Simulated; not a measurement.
# What other settings do to the phonons of ZnGeP2 (P-4m2)

Which inputs matter for the phonons of ZnGeP2 (P-4m2), and which break the run?

Method: DFT LDA, scalar-relativistic, plane waves, PAW.

## 1. The structure

The structure is tetragonal, space group P-4m2 (No. 115). The conventional cell has a = 3.770 Å, b = 3.770 Å, c = 5.392 Å, α = 90.00°, β = 90.00°, γ = 90.00°. Nearest to Zn lie 4 P at 2.30 Å. Ge has 4 P at 2.34 Å nearest. P has 2 Zn at 2.30 Å and 2 Ge at 2.34 Å nearest. Farther neighbours are not listed.

## 2. Linear response at the zone centre

The cell comes from relaxations at this level that are not shown. The zone centre is the only wavevector solved here; it holds the modes that light can see, as far as symmetry allows. No field response is asked.

input.yaml reads:

```yaml
crystal:
  lattice:
    - [3.7696263083, 0.0, 0.0]
    - [0.0, 3.7696263083, 0.0]
    - [0.0, 0.0, 5.3924340553]
  atoms:
    - { symbol: Zn, position: [0.0, 0.0, 0.0] }
    - { symbol: Ge, position: [0.5, 0.5, 0.5] }
    - { symbol: P, position: [0.0, 0.5, 0.243657739] }
    - { symbol: P, position: [0.5, 0.0, 0.756342261] }
kpoints:
  mp_grid: { grid: [8, 8, 6] }
hamiltonian:
  xc: lda
scf:
  occupations: { method: gaussian, width: 0.01 }
output:
  eigenvalues: true
phonons:
  method: dfpt
```

On the command line:

```console
$ dft run input.yaml --threads 4 --pin off --max-ram 7168MiB --backend cpu --events-out ev --progress --plain --runs-dir out
```

Numbers of over 12 decimals in the logs are rounded to 6 here.

The log of the run:

```text
zone centre: on kpoints.mp_grid the ground state, and the responses unless they are solved on pairs of k-points, stand on 100 of the mesh's 384 k-points, reduced under 4 symmetry operations, with k and −k counted as one. Each operation leaves every solved displacement unchanged or reverses it
Engine: dft, aarch64-unknown-linux-gnu
Pseudopotentials: kind: paw
Pseudopotential: Zn, paw, valence charge 12, recommended cutoff 420 eV (normal), Zn.paw
Pseudopotential: Ge, paw, valence charge 14, recommended cutoff 420 eV (normal), Ge.paw
Pseudopotential: P, paw, valence charge 5, recommended cutoff 420 eV (normal), P.paw
Functional definition: SPW92
  exchange = slater_x
  correlation = pw_c
Crystal: 4 atoms, lattice volume = 76.627 Å³
Basis set: ecut = 420 eV, 1475 PW (Γ), exchange–correlation on 54×54×80 points (8 copies of the dense FFT grid, shifted against one another)
Bands: 22, of which v1, the nominal top of the filled ones, is band 18 counted from 1 (17 counted from 0)
Symmetry: 8 space group operations
k-points: 100 of 384 (irreducible under 4 space group operations, time reversal used)
Non-local potential: Zn, projectors of the file, l = 0: 2, l = 1: 2, l = 2: 3, l = 3: 1
Non-local potential: Ge, projectors of the file, l = 0: 2, l = 1: 2, l = 2: 3, l = 3: 1
Non-local potential: P, projectors of the file, l = 0: 2, l = 1: 2, l = 2: 2
PAW form: soft (Blöchl's): semilocal exchange-correlation on the pseudo side does not see the compensation charge
PAW frozen core: Zn, regenerated for the run's functional, and the local potential with it (the file was generated under x = pbe(κ = 0.804, μ = 0.219515), c = pbe(β = 0.066725))
PAW frozen core: Ge, regenerated for the run's functional, and the local potential with it (the file was generated under x = pbe(κ = 0.804, μ = 0.219515), c = pbe(β = 0.066725))
PAW frozen core: P, regenerated for the run's functional, and the local potential with it (the file was generated under x = pbe(κ = 0.804, μ = 0.219515), c = pbe(β = 0.066725))
PAW one-centre angular grid: Zn, 590 points (default); XC on 64 Gauss nodes
PAW one-centre angular grid: Ge, 590 points (default); XC on 64 Gauss nodes
PAW one-centre angular grid: P, 110 points (default); XC on 64 Gauss nodes
Initial density: superposition of atomic densities (neutral atoms: chi_scale 0, normalization atom), corrected by the library's trained network
Initial wavefunctions: pseudopotential atomic-orbital guess
Functional: x = slater, c = lda
SCF iter   1: F=—  HF=-8914.672211 eV  |F-HF|=—  |Δ(HF+E_count)|=         —  Δρ=5.27e-3  dr2=1.63e-2  ethr=1.77e-3  ⟨swp⟩=7.0  Hψ=11962  notcnv=0
preconditioner: auto → Resta (q_TF=auto, 2.406 Å⁻¹)  ε∞=4.0  [insulator: Δε(μ)=0.102 eV  Ē_g=14.645 eV  σ=0.010 eV  W_gap=1.00  n_scr=20 (ndim 8)  ℏωp=25.5 eV  f_vac=0.003  D(μ)=0.00/eV (n_scr^D=0)  ε∞_Penn≈4.0]
SCF iter   2: F=—  HF=-8914.665934 eV  |F-HF|=—  |Δ(HF+E_count)|=   6.28e-3  Δρ=2.73e-3  dr2=4.45e-3  ethr=4.53e-5  ⟨swp⟩=2.2  Hψ=3900  notcnv=0
SCF iter   3: F=—  HF=-8914.665298 eV  |F-HF|=—  |Δ(HF+E_count)|=   6.36e-4  Δρ=1.79e-3  dr2=1.39e-3  ethr=1.23e-5  ⟨swp⟩=3.0  Hψ=4630  notcnv=0
SCF iter   4: F=—  HF=-8914.664562 eV  |F-HF|=—  |Δ(HF+E_count)|=   7.36e-4  Δρ=3.12e-4  dr2=5.19e-5  ethr=3.87e-6  ⟨swp⟩=2.2  Hψ=3807  notcnv=0
SCF iter   5: F=—  HF=-8914.664571 eV  |F-HF|=—  |Δ(HF+E_count)|=   9.33e-6  Δρ=2.56e-4  dr2=2.76e-5  ethr=1.44e-7  ⟨swp⟩=2.0  Hψ=4080  notcnv=0
SCF iter   6: F=—  HF=-8914.664538 eV  |F-HF|=—  |Δ(HF+E_count)|=   3.35e-5  Δρ=5.24e-5  dr2=1.42e-6  ethr=7.66e-8  ⟨swp⟩=2.0  Hψ=3941  notcnv=0
SCF iter   7: F=—  HF=-8914.664537 eV  |F-HF|=—  |Δ(HF+E_count)|=   9.64e-7  Δρ=9.21e-6  dr2=7.68e-8  ethr=3.94e-9  ⟨swp⟩=2.0  Hψ=3997  notcnv=0
SCF iter   8: F=—  HF=-8914.664537 eV  |F-HF|=—  |Δ(HF+E_count)|=   1.68e-8  Δρ=3.55e-6  dr2=1.00e-8  ethr=2.13e-10  ⟨swp⟩=2.1  Hψ=3364  notcnv=0
SCF iter   9: F=—  HF=-8914.664537 eV  |F-HF|=—  |Δ(HF+E_count)|=   1.50e-9  Δρ=1.14e-6  dr2=4.73e-10  ethr=2.78e-11  ⟨swp⟩=2.0  Hψ=3298  notcnv=0
SCF iter  10: F=—  HF=-8914.664537 eV  |F-HF|=—  |Δ(HF+E_count)|=  6.55e-11  Δρ=2.44e-7  dr2=5.11e-11  ethr=1.31e-12  ⟨swp⟩=2.0  Hψ=3997  notcnv=0
SCF iter  11: F=-8914.664537 eV  HF=-8914.664537 eV  |F-HF|=1.82e-12  |Δ(HF+E_count)|=  1.09e-11  Δρ=3.53e-8  dr2=1.14e-12  ethr=1.00e-12  ⟨swp⟩=7.4  Hψ=11693  notcnv=0
SCF 1 converged in 11 iterations: F = -8914.664537 eV  dr2 = 1.14e-12
  greatest PAW one-centre occupation: 0.998 electrons in one spin orbital (limit 2), on the Ge atom at site 1 (counted from 0), in its partial waves of l = 2
DFPT response loops at Γ: preconditioner auto → Resta (q_TF=auto, 2.406 Å⁻¹)  ε∞=22.9 (no band partly filled); β = 1.00, the filter's whole step (`scf.mixing.beta` (0.50) is not read by the response loops at its default; to damp them type it under 1.00, their step now; it binds the ground state too); Broyden in place of MSR1
SCF converged after 11 iterations
Free energy (F): -8914.664537 eV
Harris-Foulkes:  -8914.664537 eV  (|F-HF|=1.82e-12)
Internal energy: -8914.664537 eV  (E = F + TS)
E sigma→0 (E₀):  -8914.664537 eV
Fermi energy:    7.894441 eV
--- Per-component energies (eV) ---
  E_band       = -135.484385
  E_kinetic    = 386.376636
  E_local      = -4580.558821  (includes V_loc(G=0)·N_el)
  E_nonlocal   = 1105.696605
  E_hartree    = 1960.684820
  E_xc         = -335.054693
  E_vxc        = -242.862987  (∫ρ·V_xc dr)
  E_paw        = -4774.145342  (= ΣΔE_a)
  E_vpaw       = -725.505351  (= ΣTr[D̂ρ^β])
  E_aug_tail   = -0.000090  (compensation charges beyond the density's cutoff)
  E_ewald      = -2681.363822
  E_core_change = 3.700171  (= ΣΔE_core)
  E_smearing   = -0.000000  (= −TS)
  E_closure    = -0.000000  (closes the sum)
  Σ components = -8914.664537   (vs F -8914.664537, Δ=0.00e0)
--- Band table (eV; the first three rows and the last of 100) ---
  k-point 0: bands = [... 14 lower, 4.3620, 7.6328, 7.8375, 7.8375, 8.1402, 8.6007, 10.5682, 11.0212]
  k-point 1: bands = [... 14 lower, 4.4704, 6.6394, 7.4624, 7.4624, 8.4973, 8.8550, 11.0951, 11.3611]
  k-point 2: bands = [... 14 lower, 4.7454, 5.2661, 6.7951, 6.7951, 8.6450, 9.1753, 11.2165, 12.0081]
  k-point 99: bands = [... 14 lower, 3.1537, 3.7411, 3.7411, 4.3201, 11.0621, 11.8358, 11.8358, 12.7830]
--- Phonons (Γ-DFPT): 7 representative perturbations + reference, on 100 of 384 k-points (Σ response iterations 23) ---
  k mesh reduced under 4 symmetry operations, with k and −k counted as one. Each operation leaves every solved displacement unchanged or reverses it
  ASR residual: 3.072e-5 → 0.000e0 eV/Å²; symmetrization residual: 3.218e-6 eV/Å²
  ASR residual per site (eV/Å²): 3.07e-5 1.30e-5 2.96e-5 2.96e-5
  Γ frequencies (cm⁻¹): 0.00 0.00 0.00 93.67 93.67 231.05 351.41 351.41 356.60 356.60 364.39 381.37
  non-analytic LO–TO correction: not included (Born effective charges unavailable; polar crystals: no LO–TO splitting at Γ)
```

Elapsed: 92 s, on 4 threads of Arm Neoverse N1, shared host; peak memory 0.91 GiB.

In the SCF lines HF is the Harris–Foulkes energy and dr2 the Hartree energy of the density residual, in eV; the loop may stop once dr2 is under the threshold and the program's other checks hold. Hψ counts applications of the Hamiltonian.

Numbers from this step:

```yaml
gap_on_the_k_mesh: 0.1140 eV
volume_per_atom: 19.16 Å³
sum_rule_residual_before_enforcement: 3.07e-5 eV/Å²
point_group: -42m
highest_optical_mode_at_the_zone_centre_no_lo_to_term: 381.4 cm⁻¹
lowest_optical_zone_centre_mode: 93.67 cm⁻¹
```

Without the LO-TO term. Patterns of degenerate modes are one choice out of their space. Modes at Γ, with each element's share of the kinetic energy:

```
mode  frequency (cm⁻¹)  symmetry  Zn %  Ge %  P %
   1               0.0  acoustic    33    36   31
   2               0.0  acoustic    33    36   31
   3               0.0  acoustic    33    36   31
   4              93.7         E    41    36   23
   5              93.7         E    41    36   23
   6             231.1        B2    65    30    6
   7             351.4         E    10    13   77
   8             351.4         E    10    13   77
   9             356.6         E    16    15   69
  10             356.6         E    16    15   69
  11             364.4        A1     0     0  100
  12             381.4        B2     3    34   63
```

Displacements in mode 5 (93.7 cm⁻¹), the largest set to 1:
```
Zn1  0.00  1.00  0.00
Ge2  0.00 -0.89  0.00
P3   0.00  0.74  0.00
P4   0.00 -0.78  0.00
```

Displacements in mode 9 (356.6 cm⁻¹), the largest set to 1:
```
Zn1 -0.23 -0.43  0.00
Ge2 -0.21 -0.39  0.00
P3   0.44  1.00  0.00
P4   0.53  0.83  0.00
```

Before it was imposed, the acoustic sum rule was missed by 3.1e-5 eV/Å². Small misses are needed for a sound result but don't prove that mesh and cutoff are converged. The lowest optical mode is real, 93.7 cm⁻¹.

## 3. Test: a key typed from memory

The change under test: a key typed from memory. Against the base run the input also has a cap on SCF iterations.

input.yaml, as its differences from that of step 2:

```diff
@@ -16,2 +16,3 @@
   occupations: { method: gaussian, width: 0.01 }
+  max_iter: 70
 output:
@@ -20 +21,2 @@
   method: dfpt
+  dielectrics: [2, 2, 2]
```

The log of the run:

```text
Error: YAML parse error: error: line 22 column 3: unknown field `dielectrics`, expected one of method, supercell, amplitude, qpath, qmesh, interpolated_qmesh, qpoints, eigenvectors, temperatures, dr2_threshold, exx_dynamical_matrix_threshold, symmetry_images, mixed_precision, dielectric, raman, dynamical_quadrupoles, non_analytic_term, field_mesh, carrier_screening, isolated, response_accuracy, lo_to_directions, rigi [...]
  --> <input>:22:3
   |
20 | phonons:
21 |   method: dfpt
22 |   dielectrics: [2, 2, 2]
   |   ^ unknown field `dielectrics`, expected one of method, supercell, amplitude, qpath, qmesh, interpolated_qmesh, qpoints, eigenvectors, temperatures, dr2_threshold, exx_dynamical_matrix_threshold, symmetry_images, mixed_precision, dielectric, raman, dynamical_quadrupoles, non_analytic_term, field_mesh, carrier_screening, isolated, response_accuracy, lo_to_directions, rigid_motions, displaced_sites, displacement_patterns, masses, electron_phonon_deformation_potentials, third_order, lattice_thermal_conductivity, electrical_resistivity, superconductivity, electron_phonon_force_constants, electron_occupations, carrier_mobility, self_consistent, thermal_expansion, commensurate_couplings
```

It took 0.04 s on 4 threads; peak memory 0.022 GiB.

The program refused the input before any cycle.

The program's message: “Error: YAML parse error: error: line 22 column 3: unknown field `dielectrics`, expected one of method, supercell, amplitude, qpath, qmesh, interpolated_qmesh, qpoints, eigenvectors, temperatures, dr2_ …”

A key was misspelt on purpose.

[end of part 1 of 2]

[Logs are printed without paths, hosts, clocks, repeated set-up lines and the standing remarks that a program may print on its own settings, such as how far it seeks lower states.]

[Hosts, paths, dates, database ids (printed as entryN), source tags and the programs' standing remarks are cut or masked in the printed files.]
